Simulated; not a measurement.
# Os (Fm-3m, 1 atom in the cell): heat capacity C_V against temperature, fitted and tested on a withheld row

This is not the structure that Os takes at ambient pressure and room temperature (hexagonal, No. 194); it is a model or a phase of other conditions.

System: Os (Fm-3m, 1 atom in the cell), 1 Os in the cell. Cell as run: a = 2.702, b = 2.702, c = 2.702 Å, angles 60.0, 60.0, 60.0°, 1 atoms. From the study “Os (Fm-3m, 1 atom in the cell): phonons and vibrational spectra”.

Method: DFT PBEsol, scalar-relativistic, plane waves, PAW; PAW set soft_1. Settings shared by all rows: cutoff 420 eV, 20×20×20 k-mesh, 4×4×4 q-mesh, Methfessel-Paxton occupations, smearing width 0.2 eV, PAW set soft 1. Spin-orbit coupling is left out, which can matter for the heavy elements here. These are harmonic frequencies at zero temperature: anharmonic shifts, linewidths and thermal expansion are left out.

Harmonic thermodynamic functions per atom, from the density of states. Interpolated from a 4×4×4 q mesh.

Results; the value marked ? is withheld:

```tsv
temperature (K)	heat capacity C_V (J/mol-atom/K)
0	0.00
50	7.60
100	17.84
200	22.87
300	23.99
400	24.40
500	?
600	24.70
700	24.76
800	24.80
900	24.83
1000	24.86
```

**Question.** What heat capacity C_V should the row at temperature = 500 K hold? Fit a suitable law to the other rows.

**Law.** At high temperature the harmonic heat capacity approaches 3R as C_V = 3R (1 − Θ²/20T² + b/T⁴), a parabola in 1/T², with Θ the second-moment Debye temperature. Only rows above 0.85 × 3R are used. In symbols, C_V = c0 + c1 w + c2 w², w = 10⁴/T², with heat capacity C_V in J/mol-atom/K.

**Fit.** Least squares on 8 rows gives c0 = 24.9407, c1 = -8.7792 and c2 = 1.9867.

```tsv
temperature (K)	w	computed	fit	computed − fit
200	0.25	22.87	22.870	0.000
300	0.11111	23.99	23.990	0.000
400	0.0625	24.40	24.400	0.000
600	0.027778	24.70	24.698	0.002
700	0.020408	24.76	24.762	-0.002
800	0.015625	24.80	24.804	-0.004
900	0.012346	24.83	24.833	-0.003
1000	0.01	24.86	24.853	0.007
```

The intercept, 24.94, stands against 3R = 24.94 J/(mol K). From the linear term, Θ = √(−20 × 10⁴ c1 / c0) = 265 K.

**Prediction.** At temperature = 500 K, w = 0.04, so the law predicts 24.593 J/mol-atom/K. The computed value is 24.59 J/mol-atom/K, within one unit of its last digit of the prediction. The row lies between fitted rows, so this is an interpolation. The miss is of the size of the rounding of the printed values.

Measured cost: 2 min on 4 threads of Intel Xeon at 2.80GHz (Skylake/Cascade Lake), shared host (DFPT phonons, PBEsol, Os, 1 atom, k-mesh 20×20×20, cutoff 420 eV, q-mesh 4×4×4).

[Logs are printed without paths, hosts, clocks, repeated set-up lines and the standing remarks that a program may print on its own settings, such as how far it seeks lower states.]

[Hosts, paths, dates, database ids (printed as entryN), source tags and the programs' standing remarks are cut or masked in the printed files.]
